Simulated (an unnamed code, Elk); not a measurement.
# How NaTaO2 (model structure) absorbs and reflects light

Aim: the dielectric function of NaTaO2 (model structure), and the optical constants that follow from it. The structure is a model built here, which may or may not match a known phase. It was built so: All Li replaced by Na and V replaced by Ta in the R-3m structure of LiVO2. The cell is first relaxed with the unnamed code.

Main program and level: Elk 11.2.3 (patched build); DFT, LDA, all-electron APW+lo, Dirac cores, scalar-relativistic bands, independent-particle optical response without local fields.

This is a report of a sequence of runs, with most program output left out.

**1. Set-up**

It takes space group R-3m (No. 166, trigonal). Conventional cell: a = 3.177 Å, b = 3.177 Å, c = 16.544 Å, α = 90.00°, β = 90.00°, γ = 120.00°. Ta has 6 O at 2.22 Å nearest. Nearest to Na lie 6 O at 2.38 Å. Nearest to O lie 3 Ta at 2.22 Å and 3 Na at 2.38 Å. All Li replaced by Na and V replaced by Ta in the R-3m structure of LiVO2. Farther neighbours and most contacts between anions are not listed.

**2. Relaxation**

Spectra hang on bond lengths, so the cell is first brought to its minimum.

This step: DFT, LDA, plane-wave PAW, default files, scalar-relativistic, relaxation (unnamed code).

input.yaml reads:

```yaml
crystal:
  lattice:
    - [1.5886819006, 0.9172259213, 5.5146872503]
    - [-1.5886819006, 0.9172259213, 5.5146872503]
    - [0.0, -1.8344518476, 5.5146872494]
  atoms:
    - { symbol: Ta, position: [0.5, 0.5, 0.5] }
    - { symbol: Na, position: [0.0, 0.0, 0.0] }
    - { symbol: O, position: [0.7582, 0.7582, 0.7582] }
    - { symbol: O, position: [0.2418, 0.2418, 0.2418] }
kpoints:
  mp_grid: { grid: [8, 8, 8] }
scf:
  occupations: { method: fermi_dirac, width: 0.05 }
hamiltonian:
  xc: lda
output:
  forces: true
  stress: true
relax:
  f_tol: 0.02
  max_steps: 50
  cell: {}
```

On the command line:

```
$ dft run input.yaml --threads 2 --pin off --max-ram 5120MiB --backend cpu --events-out ev --progress --plain --runs-dir out
```

It took 9.8 s on 2 threads of Intel Xeon Platinum 8488C (Sapphire Rapids), shared host; peak memory 0.44 GiB; 18 s of CPU time.

Step by step:

```tsv
step	energy less that of the first step (eV)	largest force component (eV/Å)	pressure (GPa)	volume (Å³)
1	0.0000	0.7302	-20.73	48.22
2	-0.5530	0.6248	-4.99	43.97
3	-0.7955	0.0616	2.90	41.14
4	-0.7967	0.0249	-0.26	41.81
5	-0.7973	0.0339	-0.17	41.75
6	-0.7975	0.0020	0.03	41.74
7*	-0.7905	0.0024	-0.37	41.74
8	-0.7912	0.0006	0.02	41.67
9*	-0.7909	0.0003	0.01	41.67
```

Relaxation steps marked * repeat the geometry before them on a plane-wave basis chosen anew for their cell, so energy and pressure can jump there.

The run keeps the 12 symmetry operations that it works with, so distortions that break them were not tested.

```tsv
conventional cell, symmetrised	before	after	change
a (Å)	3.177	2.876	-9.5 %
b (Å)	3.177	2.876	-9.5 %
c (Å)	16.544	17.445	+5.4 %
volume (Å³/atom)	12.05	10.42	-13.6 %
```

The atoms that moved most (Å, as changes of fractional coordinates times the final cell):

```tsv
atom	dx	dy	dz	length
O4	0.000	0.000	0.048	0.048
O3	0.000	0.000	-0.048	0.048
```

The relaxed structure:

```xyz
4
Lattice="1.4382 0.8303 5.8152 -1.4382 0.8303 5.8152 0.0000 -1.6607 5.8152" Properties=species:S:1:pos:R:3 pbc="T T T"
Ta    0.0000    0.0000    8.7227
Na    0.0000    0.0000    0.0000
O     0.0000    0.0000   13.1792
O     0.0000    0.0000    4.2662
```

The relaxation ends with a largest force component of 2.9e-4 eV/Å and a pressure of 0.01 GPa.

**3. Ground state**

First the ground state: is it a metal or has it a gap?

This step: DFT, LDA, all-electron APW+lo, Dirac cores, scalar-relativistic bands, ground state (Elk 11.2.3 (patched build)).

elk.in reads:

```
tasks
  0
  120

xctype
  3

nempty
  8

lorbcnd
  .true.

rgkmax
  7.0

swidth
  0.0018375

maxscl
  100

epsengy
  1e-05

sppath
  './'

avec
  2.717763792421 1.569101653651 10.989041732871
  -2.717763792421 1.569101653651 10.989041732871
  0.000000000000 -3.138203317793 10.989041731373

atoms
  3
  'Ta.in'
  1
  0.500000000000 0.500000000000 0.500000000000   0.000 0.000 0.000
  'Na.in'
  1
  0.000000000000 0.000000000000 0.000000000000   0.000 0.000 0.000
  'O.in'
  2
  0.755452690000 0.755452690000 0.755452690000   0.000 0.000 0.000
  0.244547310000 0.244547310000 0.244547310000   0.000 0.000 0.000

ngridk
  8 8 8
```

On the command line:

```
$ OMP_NUM_THREADS=2 elk
```

Read-outs, printed or worked out from the files:

| Quantity | Value |
| --- | --- |
| total energy | -15928 Ha |
| Fermi energy | 9.621 eV |
| DOS at the Fermi level | 1.850 states/eV/cell |

There are states at the Fermi level within the smearing, so the occupations stay smeared and the carriers get a Drude term.

**4. Independent particles**

With the density converged, the vertical transitions are summed over the zone.

This step: DFT, LDA, all-electron APW+lo, Dirac cores, scalar-relativistic bands, independent-particle optical response without local fields (Elk 11.2.3 (patched build)).

elk.in, as its differences from that of step 3:

```diff
@@ -1,4 +1,10 @@
 tasks
-  0
-  120
+  121
+
+optcomp
+  1 1
+  3 3
+
+intraband
+  .true.
 
@@ -17,9 +23,7 @@
 swidth
-  0.0018375
+  0.0110248
 
-maxscl
-  100
-
-epsengy
-  1e-05
+wplot
+  400 100 0
+  0.0 0.73499
```

On the command line:

```
$ OMP_NUM_THREADS=2 elk
```

This step gave:

| Quantity | Value |
| --- | --- |
| Drude plasma energy, first axis | 5.745 eV |

Sum at mesh points, not converged in k. The Im ε by photon energy; read off at these points:

```tsv
photon energy (eV)	E ∥ x	E ∥ z
1.0	48.8	1.76
2.0	7.42	0.530
3.0	2.60	0.605
4.0	2.06	0.833
4.2	2.32	0.869
5.0	1.91	1.76
6.0	1.97	1.70
7.0	3.45	3.15
8.0	5.09	4.89
8.9	6.05	6.21
9.0	5.98	6.52
9.8	5.69	8.34
10.0	5.33	8.16
11.0	3.31	4.92
12.0	1.78	2.95
13.0	1.36	2.12
14.0	1.61	2.42
15.0	1.52	1.82
16.0	1.31	1.33
17.0	2.04	1.59
18.0	1.60	1.47
19.0	1.21	1.10
```

Values under 1 per cm are given as 1; sum at mesh points, not converged in k. Absorption coefficient against photon energy:

```tsv
photon energy (eV)	E ∥ x (1/cm)	E ∥ z (1/cm)
0.5	5.0e5	61632
1.0	8.2e5	47980
1.5	8.1e5	25198
2.0	7.7e5	25481
2.5	7.5e5	25832
3.0	6.5e5	40288
3.5	5.3e5	90754
4.0	3.9e5	74559
4.5	3.9e5	1.1e5
5.0	3.4e5	1.9e5
5.5	3.3e5	2.1e5
6.0	3.4e5	2.2e5
6.5	4.1e5	2.6e5
7.0	5.8e5	4.3e5
7.5	7.3e5	5.4e5
8.0	9.4e5	7.6e5
8.5	1.2e6	9.7e5
9.0	1.4e6	1.2e6
9.5	1.5e6	1.5e6
10.0	1.7e6	1.9e6
10.5	1.9e6	2.1e6
11.0	1.9e6	1.9e6
11.5	1.7e6	2.0e6
12.0	1.5e6	1.8e6
12.5	1.3e6	1.6e6
13.0	1.1e6	1.4e6
13.5	1.1e6	1.4e6
14.0	1.2e6	1.6e6
14.5	1.2e6	1.6e6
15.0	1.2e6	1.5e6
15.5	1.1e6	1.4e6
16.0	1.0e6	1.2e6
16.5	1.2e6	1.3e6
17.0	1.5e6	1.4e6
17.5	1.6e6	1.4e6
18.0	1.6e6	1.5e6
18.5	1.5e6	1.4e6
19.0	1.4e6	1.4e6
19.5	1.3e6	1.2e6
```

Sum at mesh points, not converged in k. Table of loss function −Im 1/ε at q → 0 by energy loss; read off at these points:

```tsv
energy loss (eV)	E ∥ x	E ∥ z
1.0	0.00879	0.130
2.0	0.0316	0.0266
3.0	0.109	0.0222
3.9	0.520	0.0344
4.0	0.480	0.0313
5.0	0.305	0.0542
6.0	0.162	0.0516
7.0	0.132	0.0632
8.0	0.135	0.0817
9.0	0.159	0.0953
10.0	0.187	0.121
11.0	0.233	0.196
12.0	0.453	0.288
13.0	0.734	0.471
14.0	0.597	0.411
15.0	0.644	0.540
15.3	0.721	0.614
16.0	0.599	0.742
17.0	0.464	0.607
18.0	0.625	0.670
19.0	0.824	0.901
19.8	0.876	1.09
```

Sum at mesh points, not converged in k. Table of reflectivity at normal incidence by photon energy; read off at these points:

```tsv
photon energy (eV)	E ∥ x (%)	E ∥ z (%)
0.50	82.1	23.5
1.00	85.2	11.4
1.50	84.3	11.4
2.00	78.6	12.9
2.50	73.6	13.9
3.00	65.6	15.4
3.50	46.4	15.8
4.00	18.1	15.3
4.50	13.7	17.1
5.00	9.95	17.4
5.50	10.3	17.4
6.00	11.4	17.4
6.50	15.8	19.8
7.00	18.3	21.8
7.50	21.0	23.3
8.00	24.0	25.0
8.50	26.7	26.8
9.00	29.6	28.4
9.50	30.3	32.0
10.00	33.6	36.4
10.50	37.8	38.8
10.90	41.3	36.2
11.00	41.2	35.5
11.50	39.2	37.3
12.00	33.4	35.8
12.50	26.8	30.1
13.00	16.9	21.9
13.50	15.6	20.2
14.00	14.4	23.4
14.50	14.5	23.1
15.00	15.2	22.6
15.50	10.7	19.4
16.00	8.79	15.1
16.50	10.5	12.6
17.00	15.3	14.4
17.50	17.0	14.3
18.00	17.6	15.3
18.15	17.9	16.2
18.50	17.2	15.9
19.00	15.5	14.9
19.50	13.3	12.2
```

From ε follow the optical constants at some laser and lamp lines:

```tsv
wavelength (nm)	n x	k x	R (%) x	1/α x	n z	k z	R (%) z	1/α z
1550	4.79	9.338	84.1	13 nm	1.85	0.678	13.8	182 nm
1064	2.15	7.040	85.5	12 nm	1.87	0.333	10.4	255 nm
633	1.00	3.882	79.1	13 nm	2.10	0.128	12.8	393 nm
532	0.86	3.194	74.7	13 nm	2.15	0.107	13.5	395 nm
405	0.62	2.037	63.2	16 nm	2.29	0.144	15.6	224 nm
365	0.65	1.624	51.6	18 nm	2.31	0.234	16.0	124 nm
193	2.04	0.588	14.9	26 nm	2.50	0.374	19.3	41 nm
```

A polished face would reflect 45 % of daylight and look light grey (CIE x = 0.317, y = 0.332 under D65).

**5. Outcome**

| Item | Value |
| --- | --- |
| Drude plasma energy, first axis | 5.75 eV |

In words: At this level (LDA, independent particles) NaTaO2 is a metal with a Drude plasma energy of 5.7 eV along x and 1.1 eV along z. The mesh is too coarse to trust the carriers' weight, the reflectivity or the colour to better than tens of per cent. The cell shrank by 13.6 % in volume. Along x the bare Drude plasma energy is 5.7 eV; Re ε first rises through zero at 3.93 eV, far lower, because interband transitions screen the carriers. A polished face would reflect 45 % of daylight and look light grey (CIE x = 0.317, y = 0.332 under D65). The carriers' damping of 0.3 eV is typed, not computed; at 0.8 eV the carriers give 19 % of Im ε along the first axis; the rest comes from the sum over bands, which at low energy also holds close bands and the noise of the mesh. The run has no spin polarisation; magnetic order or correlation, untested here, could change the spectrum. Spin-orbit coupling is left out although heavy atoms are present. The sum runs over mesh points 0.32 Å⁻¹ apart with no interpolation, so peaks are partly noise of the mesh, and the Drude plasma energy, a sum over the Fermi surface, isn't converged.

[Machine, clock and banner lines and Python warnings are left out of the logs.]

[Logs are printed without paths, hosts, clocks, repeated set-up lines and the standing remarks that a program may print on its own settings, such as how far it seeks lower states.]

[Hosts, paths, dates, database ids (printed as entryN), source tags and the programs' standing remarks are cut or masked in the printed files.]
